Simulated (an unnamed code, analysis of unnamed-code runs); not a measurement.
# K2TiF6 (P-3m1): a line between two Ti sites for an added electron

Question: does an added electron stay on the Ti atom where it is started in K2TiF6 (P-3m1), and if so, how high is the barrier for a hop to another Ti site nearby? Model: a cell of 54 host atoms.

Calculated with the unnamed code; plane-wave PAW DFT, PBEsol+U; relaxation of all atoms of a supercell at fixed charge in a uniform background; PAW set soft_1.

## Step 1: Starting point

The cell holds 54 atoms: 12 K, 6 Ti and 36 F. Cell: a = 9.893 Å, b = 9.893 Å, c = 9.275 Å, α = 90.0°, β = 90.0°, γ = 120.0°. It derives from K2TiF6 (space group P-3m1). Nearest the centre at fractional (0.333, 0.667, 0.250): F26 at 2.01 Å, F16 at 2.01 Å, F20 at 2.01 Å, F11 at 2.01 Å, F22 at 2.01 Å, F14 at 2.01 Å, Ti8 at 2.32 Å, Ti35 at 2.32 Å.

Hubbard terms: Ti d 5.0 eV. They were chosen, not fitted, to curb self-interaction in the shells named, the trial site's among them. The two sites are Ti35 and Ti8. The cell's shortest repeat is 9.3 Å.

## Step 2: The cell without the carrier

The neutral cell is relaxed first, from small random displacements, so that bond lengths and moments with the carrier can be set beside those of a relaxed cell without it.

File neutral.relax/input.yaml:

```yaml
crystal:
  lattice:
    - [8.56746881, 4.94643042, 0.0]
    - [-8.56746881, 4.94643042, 0.0]
    - [0.0, 0.0, 9.27479502]
  atoms:
    - { symbol: K, position: [0.0, 0.666667, 0.349795] }
    - { symbol: K, position: [0.333333, 0.333333, 0.349795] }
    - { symbol: K, position: [0.666667, 0.0, 0.349795] }
    - { symbol: K, position: [0.0, 0.333333, 0.150205] }
    - { symbol: K, position: [0.333333, 0.0, 0.150205] }
    - { symbol: K, position: [0.666667, 0.666667, 0.150205] }
    - { symbol: Ti, position: [0.0, 0.0, 0.0] }
    - { symbol: Ti, position: [0.333333, 0.666667, 0.0] }
    - { symbol: Ti, position: [0.666667, 0.333333, 0.0] }
    - { symbol: F, position: [0.157141, 0.0, 0.387373] }
    - { symbol: F, position: [0.490474, 0.666667, 0.387373] }
    - { symbol: F, position: [0.823808, 0.333333, 0.387373] }
    - { symbol: F, position: [0.0, 0.157141, 0.387373] }
    - { symbol: F, position: [0.333333, 0.823808, 0.387373] }
    - { symbol: F, position: [0.666667, 0.490474, 0.387373] }
    - { symbol: F, position: [0.176192, 0.509526, 0.387373] }
    - { symbol: F, position: [0.509526, 0.176192, 0.387373] }
    - { symbol: F, position: [0.842859, 0.842859, 0.387373] }
    - { symbol: F, position: [0.157141, 0.157141, 0.112627] }
    - { symbol: F, position: [0.490474, 0.823808, 0.112627] }
    - { symbol: F, position: [0.823808, 0.490474, 0.112627] }
    - { symbol: F, position: [0.176192, 0.666667, 0.112627] }
    - { symbol: F, position: [0.509526, 0.333333, 0.112627] }
    - { symbol: F, position: [0.842859, 0.0, 0.112627] }
    - { symbol: F, position: [0.0, 0.842859, 0.112627] }
    - { symbol: F, position: [0.333333, 0.509526, 0.112627] }
    - { symbol: F, position: [0.666667, 0.176192, 0.112627] }
    - { symbol: K, position: [0.0, 0.666667, 0.849795] }
    - { symbol: K, position: [0.333333, 0.333333, 0.849795] }
    - { symbol: K, position: [0.666667, 0.0, 0.849795] }
    - { symbol: K, position: [0.0, 0.333333, 0.650205] }
    - { symbol: K, position: [0.333333, 0.0, 0.650205] }
    - { symbol: K, position: [0.666667, 0.666667, 0.650205] }
    - { symbol: Ti, position: [0.0, 0.0, 0.5] }
    - { symbol: Ti, position: [0.333333, 0.666667, 0.5] }
    - { symbol: Ti, position: [0.666667, 0.333333, 0.5] }
    - { symbol: F, position: [0.157141, 0.0, 0.887373] }
    - { symbol: F, position: [0.490474, 0.666667, 0.887373] }
    - { symbol: F, position: [0.823808, 0.333333, 0.887373] }
    - { symbol: F, position: [0.0, 0.157141, 0.887373] }
    - { symbol: F, position: [0.333333, 0.823808, 0.887373] }
    - { symbol: F, position: [0.666667, 0.490474, 0.887373] }
    - { symbol: F, position: [0.176192, 0.509526, 0.887373] }
    - { symbol: F, position: [0.509526, 0.176192, 0.887373] }
    - { symbol: F, position: [0.842859, 0.842859, 0.887373] }
    - { symbol: F, position: [0.157141, 0.157141, 0.612627] }
    - { symbol: F, position: [0.490474, 0.823808, 0.612627] }
    - { symbol: F, position: [0.823808, 0.490474, 0.612627] }
    - { symbol: F, position: [0.176192, 0.666667, 0.612627] }
    - { symbol: F, position: [0.509526, 0.333333, 0.612627] }
    - { symbol: F, position: [0.842859, 0.0, 0.612627] }
    - { symbol: F, position: [0.0, 0.842859, 0.612627] }
    - { symbol: F, position: [0.333333, 0.509526, 0.612627] }
    - { symbol: F, position: [0.666667, 0.176192, 0.612627] }
basis:
  ecutwfc: 420
  xc_grid: 2
hamiltonian:
  xc: pbesol
  hubbard:
    sites: [{ species: Ti, l: d, u_eff: 5.0 }]
    projectors: ortho-atomic
  pseudopotentials: { kind: paw, paw: { folder: soft_1 }, xc_functional: pbe }
kpoints:
  mp_grid: { grid: [1, 1, 1] }
scf:
  occupations: { method: fermi_dirac, width: 0.01 }
  max_iter: 120
  lower_state_search: "off"
output:
  forces: true
relax:
  f_tol: 0.02
  max_steps: 70
  random_displacement: { amplitude: 0.04, seed: 9912 }
checkpoint:
  write: "../neutral.relax.run"
  compress: false
  write_wavefunctions: true
  write_every: 100000
```

Launch:

```bash
$ dft run input.yaml --threads 8 --pin off --max-ram 17899MiB --backend cpu --events-out ev --progress --plain --runs-dir out
```

Numbers of over 12 decimals in the logs are rounded to 6 here.

Log:

```text
[... repeated set-up lines and file paths are left out, and long positions are rounded to six places ...]
Engine: dft, aarch64-unknown-linux-gnu
Pseudopotentials: kind: paw
Pseudopotential: K, paw, valence charge 9, recommended cutoff 420 eV (normal), soft_1/K.paw
Pseudopotential: Ti, paw, valence charge 12, recommended cutoff 420 eV (normal), soft_1/Ti.paw
Pseudopotential: F, paw, valence charge 7, recommended cutoff 420 eV (normal), soft_1/F.paw
Functional definition: PBEsol
  exchange = pbesol_x
  correlation = pbesol_c
Crystal: 54 atoms, lattice volume = 786.102 Å³
Basis set: ecut = 420 eV, 15427 PW (Γ), exchange–correlation on 144×144×128 points (8 copies of the dense FFT grid, shifted against one another)
Bands: 270, of which v1, the nominal top of the filled ones, is band 216 counted from 1 (215 counted from 0)
Symmetry: 1 space group operations
k-points: 1
Non-local potential: K, projectors of the file, l = 0: 3, l = 1: 2, l = 2: 2
Non-local potential: Ti, projectors of the file, l = 0: 3, l = 1: 2, l = 2: 3, l = 3: 1
Non-local potential: F, projectors of the file, l = 0: 2, l = 1: 2, l = 2: 1
PAW form: soft (Blöchl's): semilocal exchange-correlation on the pseudo side does not see the compensation charge
PAW frozen core: K, regenerated for the run's functional, and the local potential with it (the file was generated under x = pbe(κ = 0.804, μ = 0.219515), c = pbe(β = 0.066725))
PAW frozen core: Ti, regenerated for the run's functional, and the local potential with it (the file was generated under x = pbe(κ = 0.804, μ = 0.219515), c = pbe(β = 0.066725))
[...]
atom   8  Ti     0.01523014    -0.01977178    -0.00259997
  [... 2 atoms left out ...]
  atom  11  F      0.00510091     0.00167661    -0.00779010
  [... 2 atoms left out ...]
  atom  14  F      0.00389501    -0.00167036     0.00084483
  [... 1 atom left out ...]
  atom  16  F      0.00507966    -0.00339303    -0.00091621
  [... 3 atoms left out ...]
  atom  20  F     -0.00593704     0.00787835     0.00229827
  [... 1 atom left out ...]
  atom  22  F     -0.00339255    -0.00247164     0.00309250
  [... 3 atoms left out ...]
  atom  26  F      0.00295301    -0.00771060     0.00439698
  [... 8 atoms left out ...]
  atom  35  Ti    -0.00588194    -0.00342281    -0.00166302
  [... 19 atoms left out ...]
  max |Σ_I F_I| component: 6.50e-6 eV/Å
--- Band table (eV) ---
  k-point 0: bands = ["-54.5928", "-54.5924", "-54.5922", "-54.5920", [... 262 left out ...] "13.0795", "13.0805", "13.0984", "13.0986"]
Occupation matrices written to <dir>
--- Relaxed structure (4 steps of the walk, 4 accepted, 0 SCFs on fresh bases) ---
  F+E_penalty+E_count = -61904.16822129 eV   max|allowed force component| = 1.977e-2 eV/Å
  atoms:
    - { symbol: K, position: [0.000547, 0.666186, 0.347557] }
    - { symbol: K, position: [0.332632, 0.332836, 0.348040] }
    [... 5 atoms left out ...]
    - { symbol: Ti, position: [0.334267, 0.666763, -0.000112] }
    [... 2 atoms left out ...]
    - { symbol: F, position: [0.491713, 0.666376, 0.387567] }
    [... 2 atoms left out ...]
    - { symbol: F, position: [0.333721, 0.824906, 0.387163] }
    [... 1 atom left out ...]
    - { symbol: F, position: [0.175381, 0.508979, 0.386836] }
    [... 3 atoms left out ...]
    - { symbol: F, position: [0.492412, 0.824074, 0.112946] }
    [... 1 atom left out ...]
    - { symbol: F, position: [0.176242, 0.667052, 0.112492] }
    [... 3 atoms left out ...]
    - { symbol: F, position: [0.334230, 0.508543, 0.112682] }
    [... 8 atoms left out ...]
    - { symbol: Ti, position: [0.333631, 0.666656, 0.499913] }
    [... 19 atoms left out ...]
[key lines of the parts left out:]
SCF converged after 4 iterations
Free energy (F): -61904.168221 eV
Fermi energy:    4.347590 eV
```

The job ended after 12 s (8 threads of Arm Neoverse V2, shared host; peak memory 1 GiB).

The largest displacement from an ideal site is 0.023 Å.

## Step 3: The electron on the first site

The nearest neighbour or neighbours of the site start displaced and the site's starting moment is changed by the carrier's spin, since a carrier doesn't trap itself in the undistorted lattice.

File A.relax/input.yaml:

```yaml
crystal:
  lattice:
    - [8.56746881, 4.94643042, 0.0]
    - [-8.56746881, 4.94643042, 0.0]
    - [0.0, 0.0, 9.27479502]
  atoms:
    - { symbol: K, position: [0.000547, 0.666186, 0.347557] }
    - { symbol: K, position: [0.332632, 0.332836, 0.34804] }
    - { symbol: K, position: [0.667575, 7.9e-05, 0.348579] }
    - { symbol: K, position: [0.0005, 0.333062, 0.150146] }
    - { symbol: K, position: [0.333574, -0.00019, 0.152451] }
    - { symbol: K, position: [0.666563, 0.665879, 0.150936] }
    - { symbol: Ti, position: [0.000152, -0.001211, -0.000878] }
    - { symbol: Ti, position: [0.334267, 0.666763, -0.000112] }
    - { symbol: Ti, position: [0.666517, 0.332329, 0.000515] }
    - { symbol: F, position: [0.158388, 5.4e-05, 0.386338] }
    - { symbol: F, position: [0.504283, 0.66634, 0.378618] }
    - { symbol: F, position: [0.824801, 0.333329, 0.387263] }
    - { symbol: F, position: [-0.000375, 0.157466, 0.386467] }
    - { symbol: F, position: [0.333685, 0.837476, 0.378214] }
    - { symbol: F, position: [0.666879, 0.49142, 0.386922] }
    - { symbol: F, position: [0.162746, 0.496344, 0.377887] }
    - { symbol: F, position: [0.508093, 0.175177, 0.387449] }
    - { symbol: F, position: [0.842451, 0.841614, 0.386186] }
    - { symbol: F, position: [0.158397, 0.157276, 0.111553] }
    - { symbol: F, position: [0.492412, 0.824074, 0.112946] }
    - { symbol: F, position: [0.825039, 0.490215, 0.113118] }
    - { symbol: F, position: [0.176242, 0.667052, 0.112492] }
    - { symbol: F, position: [0.508838, 0.332714, 0.113453] }
    - { symbol: F, position: [0.84218, -0.000685, 0.111538] }
    - { symbol: F, position: [0.0002, 0.841013, 0.112199] }
    - { symbol: F, position: [0.33423, 0.508543, 0.112682] }
    - { symbol: F, position: [0.666246, 0.174176, 0.113405] }
    - { symbol: K, position: [-0.000113, 0.66529, 0.847899] }
    - { symbol: K, position: [0.332939, 0.332819, 0.848244] }
    - { symbol: K, position: [0.667589, -0.000118, 0.847577] }
    - { symbol: K, position: [-0.000139, 0.332903, 0.650987] }
    - { symbol: K, position: [0.334158, 0.000131, 0.650975] }
    - { symbol: K, position: [0.666698, 0.666061, 0.652022] }
    - { symbol: Ti, position: [0.000152, -0.000491, 0.499291] }
    - { symbol: Ti, position: [0.333631, 0.666656, 0.499913], spin: 1.0 }
    - { symbol: Ti, position: [0.666635, 0.333453, 0.499763] }
    - { symbol: F, position: [0.157958, -0.001385, 0.886135] }
    - { symbol: F, position: [0.491932, 0.666113, 0.886808] }
    - { symbol: F, position: [0.824607, 0.331937, 0.887809] }
    - { symbol: F, position: [0.000137, 0.156751, 0.885997] }
    - { symbol: F, position: [0.334804, 0.824765, 0.887014] }
    - { symbol: F, position: [0.66696, 0.490779, 0.887924] }
    - { symbol: F, position: [0.175602, 0.508047, 0.887731] }
    - { symbol: F, position: [0.508447, 0.174697, 0.887613] }
    - { symbol: F, position: [0.84208, 0.840491, 0.886507] }
    - { symbol: F, position: [0.158264, 0.158135, 0.611677] }
    - { symbol: F, position: [0.504339, 0.837465, 0.621552] }
    - { symbol: F, position: [0.824635, 0.491192, 0.612967] }
    - { symbol: F, position: [0.163156, 0.66683, 0.621818] }
    - { symbol: F, position: [0.508874, 0.333767, 0.612818] }
    - { symbol: F, position: [0.841798, -0.000702, 0.611977] }
    - { symbol: F, position: [0.000414, 0.841724, 0.611998] }
    - { symbol: F, position: [0.332861, 0.495653, 0.621661] }
    - { symbol: F, position: [0.666493, 0.175224, 0.612536] }
total_charge: -1
basis:
  ecutwfc: 420
  xc_grid: 2
hamiltonian:
  xc: pbesol
  hubbard:
    sites: [{ species: Ti, l: d, u_eff: 5.0 }]
    projectors: ortho-atomic
  pseudopotentials: { kind: paw, paw: { folder: soft_1 }, xc_functional: pbe }
kpoints:
  mp_grid: { grid: [1, 1, 1] }
magnetization:
  spin_polarized: true
  initial_magnetization: 1
  spin_locking: { lock_magnetization: hard }
scf:
  occupations: { method: fermi_dirac, width: 0.01 }
  max_iter: 120
  lower_state_search: "off"
output:
  forces: true
relax:
  f_tol: 0.015
  max_steps: 70
  escape_saddle: false
checkpoint:
  write: "../A.relax.run"
  compress: false
  write_wavefunctions: true
  write_every: 100000
```

Log:

```text
[...]
Crystal: 54 atoms, lattice volume = 786.102 Å³
Basis set: ecut = 420 eV, 15427 PW (Γ), exchange–correlation on 144×144×128 points (8 copies of the dense FFT grid, shifted against one another)
Bands: 271, of which v1, the nominal top of the filled ones, is band 217 counted from 1 (216 counted from 0)
Symmetry: 1 space group operations
[...]
k-points: 1
[...]
Starting moments: Σ|m| = 1 μB on 1 of 54 sites
[...]
SCF iter   1: F=—  HF=-61931.897235 eV  |F-HF|=—  |Δ(HF+E_count)|=         —  Δρ=6.77e-2 (↑6.77e-2 ↓6.48e-2)  dr2=1.25e2  dr2_m=1.68e-1  M=1.000 μB ∫|m|=1.631 μB  β_m=0.30  ethr=3.10e-3  ⟨swp⟩=5.5  Hψ=1973  notcnv=0  defer=47
[...]
spin=Collinear: Kerker preconditioning applied to the charge; magnetization (m = ρ↑ − ρ↓) channel mixes plain (no charge-response kernel on spin).
SCF iter   2: F=—  HF=-61908.926070 eV  |F-HF|=—  |Δ(HF+E_count)|=    2.30e1  Δρ=2.73e-2 (↑2.73e-2 ↓2.56e-2)  dr2=3.17e1  dr2_m=1.62e-1  M=1.000 μB ∫|m|=1.341 μB  β_m=0.38  ethr=3.10e-3  ⟨swp⟩=3.0  Hψ=1126  notcnv=0  defer=70
[...]
SCF iter  71: F=-61897.824904 eV  HF=-61897.824904 eV  |F-HF|=1.25e-7  |Δ(HF+E_count)|=   5.37e-5  Δρ=7.66e-6 (↑7.66e-6 ↓4.27e-6)  dr2=5.37e-7  dr2_m=6.76e-8  M=1.000 μB ∫|m|=1.086 μB  ethr=2.24e-10  ⟨swp⟩=4.5  Hψ=1824  notcnv=0
SCF 1 converged in 71 iterations: F = -61897.824904 eV  dr2 = 5.37e-7
[...]
relax step   1: F+E_penalty+E_count = -61897.82490408 eV  Δ(F+E_penalty+E_count) = +0.000e0 eV  max|allowed force component| = 5.082e-1 eV/Å  Δτ_max = 0.0000 Å  (71 SCF iters, dr2 threshold 5.63e-6 eV, accepted)
[...]
relax step   2: F+E_penalty+E_count = -61898.05787152 eV  Δ(F+E_penalty+E_count) = -2.330e-1 eV  max|allowed force component| = 2.752e-1 eV/Å  Δτ_max = 0.1950 Å  (8 SCF iters, dr2 threshold 1.61e-5 eV, accepted)
relax step   3: F+E_penalty+E_count = -61898.13517788 eV  Δ(F+E_penalty+E_count) = -7.731e-2 eV  max|allowed force component| = 8.177e-2 eV/Å  Δτ_max = 0.0458 Å  (8 SCF iters, dr2 threshold 4.73e-6 eV, accepted)
relax step   4: F+E_penalty+E_count = -61898.14045402 eV  Δ(F+E_penalty+E_count) = -5.276e-3 eV  max|allowed force component| = 2.192e-2 eV/Å  Δτ_max = 0.0131 Å  (7 SCF iters, dr2 threshold 5.90e-7 eV, accepted)
SCF iter   1: F=—  HF=-61898.143274 eV  |F-HF|=—  |Δ(HF+E_count)|=         —  Δρ=3.68e-4 (↑3.68e-4 ↓3.67e-4)  dr2=5.22e-3  dr2_m=2.23e-6  M=1.000 μB ∫|m|=1.080 μB  β_m=0.30  ethr=1.19e-5  ⟨swp⟩=5.5  Hψ=1350  notcnv=0  defer=79
[...]
SCF iter   9: F=-61898.141810 eV  HF=-61898.141810 eV  |F-HF|=4.66e-9  |Δ(HF+E_count)|=   2.99e-8  Δρ=8.50e-7 (↑8.50e-7 ↓6.74e-7)  dr2=1.00e-8  dr2_m=5.38e-10  M=1.000 μB ∫|m|=1.080 μB  ethr=2.80e-12  ⟨swp⟩=2.0  Hψ=1473  notcnv=0
SCF 5 converged in 9 iterations: F = -61898.141810 eV  dr2 = 1.00e-8
relax step   5: F+E_penalty+E_count = -61898.14181046 eV  Δ(F+E_penalty+E_count) = -1.356e-3 eV  max|allowed force component| = 7.769e-3 eV/Å  Δτ_max = 0.0089 Å  (9 SCF iters, accepted)
NSCF: frozen V_eff on 1 k-points
[...]
SCF converged after 9 iterations
Stability checked in part: among states of this total moment the steps that led to this state did not find it unstable. No probe was made; neither looks for a lower state of another moment (fixed_total_moment; see scf.lower_state_search)
Magnetization: 1.0000 μB (217.0000 up, 216.0000 down)
Absolute magnetization: 1.0735 μB (∫|ρ↑−ρ↓|, with the PAW one-centre terms)
[...]
Per-site moments (μB) at R_I (Å): [(0.000277773, 1.129359), (0.00027561, 1.130169), (0.00010496, 1.134009), [... 51 left out ...]
Free energy (F): -61898.141810 eV
[...]
Internal energy: -61898.141810 eV  (E = F + TS)
E sigma→0 (E₀):  -61898.141810 eV
Fermi energy:    6.031819 (↑ 6.035242, ↓ 4.615503) eV
[...]
--- Forces (eV/Å), atoms counted from 1 ---
  atom   1  K      0.00401745     0.00291771     0.00333829
  atom   2  K     -0.00425410     0.00244139     0.00251384
  [... 2 atoms left out ...]
  atom   5  K      0.00030632    -0.00086231    -0.00529934
  [... 2 atoms left out ...]
  atom   8  Ti     0.00704218    -0.00618952     0.00134346
  [... 2 atoms left out ...]
  atom  11  F      0.00633939     0.00560437    -0.00368360
  [... 2 atoms left out ...]
  atom  14  F     -0.00495660     0.00491515    -0.00111404
  [... 1 atom left out ...]
  atom  16  F      0.00050679    -0.00360323     0.00048483
  [... 3 atoms left out ...]
  atom  20  F     -0.00214526     0.00565026    -0.00557396
  [... 1 atom left out ...]
  atom  22  F     -0.00171968     0.00116887     0.00113284
  [... 3 atoms left out ...]
  atom  26  F     -0.00049806     0.00156497    -0.00109592
  [... 8 atoms left out ...]
  atom  35  Ti    -0.00254797    -0.00103814     0.00012347
  [... 19 atoms left out ...]
  max |Σ_I F_I| component: 6.79e-6 eV/Å
--- Band table (eV) ---
[...]
Occupation matrices written to <dir>
--- Relaxed structure (5 steps of the walk, 5 accepted, 0 SCFs on fresh bases) ---
  F+E_penalty+E_count = -61898.14181046 eV   max|allowed force component| = 7.769e-3 eV/Å
  atoms:
    - { symbol: K, position: [0.013513, 0.664387, 0.356966] }
    - { symbol: K, position: [0.331679, 0.346162, 0.357354] }
    [... 2 atoms left out ...]
    - { symbol: K, position: [0.334129, -0.000694, 0.157794] }
    [... 2 atoms left out ...]
    - { symbol: Ti, position: [0.333655, 0.666328, -0.000186] }
    [... 2 atoms left out ...]
    - { symbol: F, position: [0.501635, 0.669928, 0.382353] }
    [... 2 atoms left out ...]
    - { symbol: F, position: [0.337381, 0.834734, 0.382218] }
    [... 1 atom left out ...]
    - { symbol: F, position: [0.162342, 0.495155, 0.383389] }
    [... 3 atoms left out ...]
    - { symbol: F, position: [0.492776, 0.825070, 0.110810] }
    [... 1 atom left out ...]
    - { symbol: F, position: [0.175704, 0.667125, 0.111883] }
    [... 3 atoms left out ...]
    - { symbol: F, position: [0.334086, 0.508217, 0.112019] }
    [... 8 atoms left out ...]
    - { symbol: Ti, position: [0.333521, 0.666272, 0.499822] }
    [... 19 atoms left out ...]
```

It took 65 s on 8 threads; peak memory 1.6 GiB.

Step by step:

```csv
step,energy less that of the first step (eV),largest force component (eV/Å)
1,0.0000,0.5082
2,-0.2330,0.2752
3,-0.3103,0.0818
4,-0.3155,0.0219
5,-0.3169,0.0078
```

The atoms that moved most (Å):

```csv
atom,dx,dy,dz,length
K33,-0.129,-0.056,-0.089,0.166
K32,0.128,-0.062,-0.082,0.164
K1,0.126,0.055,0.087,0.163
K2,-0.122,0.061,0.086,0.162
K3,-0.002,-0.102,0.082,0.131
K31,0.004,0.099,-0.083,0.129
F49,0.057,-0.010,-0.040,0.070
K4,0.000,0.005,0.069,0.070
```

The moves above count from the input, in which the site's nearest neighbours were already displaced; the distances below compare with the cell without the carrier.

Distances from Ti35 without and with the electron:

```csv
atom,without (Å),with (Å)
F11,1.88,1.97
F53,1.88,1.98
F47,1.88,2.01
F49,1.88,1.97
F16,1.88,2.01
F14,1.88,1.98
```

The largest changes of the moments are 0.71 μB on Ti35, 0.01 μB on F47 and 0.01 μB on F16. The largest part sits on the chosen site.

(Part 1 of 2 ends here.)

[Logs are printed without paths, hosts, clocks, repeated set-up lines and the standing remarks that a program may print on its own settings, such as how far it seeks lower states.]

[Hosts, paths, dates, database ids (printed as entryN), source tags and the programs' standing remarks are cut or masked in the printed files.]
